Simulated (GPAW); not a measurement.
Entries from a set of simulations; values are calculated unless marked as measured.

**O K-edge XANES of Al2O3 (Corundum, R-3c)**

Symmetry: R-3c, No. 167, trigonal system. The conventional cell has a = 4.760 Å, b = 4.760 Å, c = 12.996 Å, α = 90.00°, β = 90.00°, γ = 120.00°. Nearest to Al lie 6 O at 1.85 to 1.97 Å. O has 4 Al at 1.85 to 1.97 Å nearest. Farther neighbours and most contacts between anions are not listed.

```xyz
10
Lattice="2.3803 1.3742 4.3319 -2.3803 1.3742 4.3319 0.0000 -2.7485 4.3319" Properties=species:S:1:pos:R:3 pbc="T T T"
Al    0.0000    0.0000   11.0743
Al    0.0000    0.0000    8.4191
Al    0.0000    0.0000    1.9213
Al    0.0000    0.0000    4.5765
O    -1.6503   -0.1099    5.4148
O     0.7300    1.4841    5.4148
O     0.9203   -1.3742    5.4148
O     1.6503    0.1099    7.5808
O    -0.7300   -1.4841    7.5808
O    -0.9203    1.3742    7.5808
```

- method: X-ray absorption from dipole matrix elements to empty bands, plane-wave PAW PBE (and 1 further level or step)
- program: GPAW 26.7.0
- settings of one run: absorber element O, edge K, core hole FCH, cutoff 500 eV, 5×5×5 k-mesh, smearing width 0.02 eV, charge keyword 0 e, hole distance 4.76 Å, k mesh spectrum 7×7×7, empty bands 54, core width tabulated 0.1559 eV
- cost: 5 runs, 26 min in all on 1 thread of Arm Neoverse V2, shared host (the runs of this entry)
- notes: The holes are only 4.8 Å apart, so the shape is probably not converged with cell size; no larger cell was run here. The mesh is coarse (0.26 Å⁻¹ between points), so small maxima may be mesh ripples. The structure is a published determination, not relaxed.
- absorber and edge: O K, atom 5 of the ground-state input (counted from 1)
- surroundings: 2 Al at 1.85 Å and 2 Al at 1.97 Å (4-fold, site symmetry 2)
- highest intensity below 16 eV: 4.1 eV above the zero, height 2.96
- photon energy of the zero, with the added terms: 532.8 eV (raw 541.7 eV; uncertain by a few eV)

The O K edge of atom 5, with 2 Al at 1.85 Å and 2 Al at 1.97 Å (4-fold, site symmetry 2), has its highest intensity of the first 16 eV at 4.1 eV above the zero, near 537 eV in photon energy (uncertain by a few eV), 3.0 times the mean level of the first 20 eV (Gaussian full width 0.9 eV up to 4 eV, rising linearly to 3.5 eV at 25 eV). The neutral-cell energy lies +1.7 eV from the charged-cell zero, a gap made of the charged-cell error and of where the added electron settles.

[Logs are printed without paths, hosts, clocks, repeated set-up lines and the standing remarks that a program may print on its own settings, such as how far it seeks lower states.]

[Hosts, paths, dates, database ids (printed as entryN), source tags and the programs' standing remarks are cut or masked in the printed files.]

[Lists of maxima count a maximum above −3 eV only where it reaches 4 % of the highest in the window and stands out from its surroundings by 2 % of it (1.5 % where it reaches 55 %); shoulders and weaker maxima are passed over, and of the rest the first, up to two pre-edge ones and the few strongest are named.]
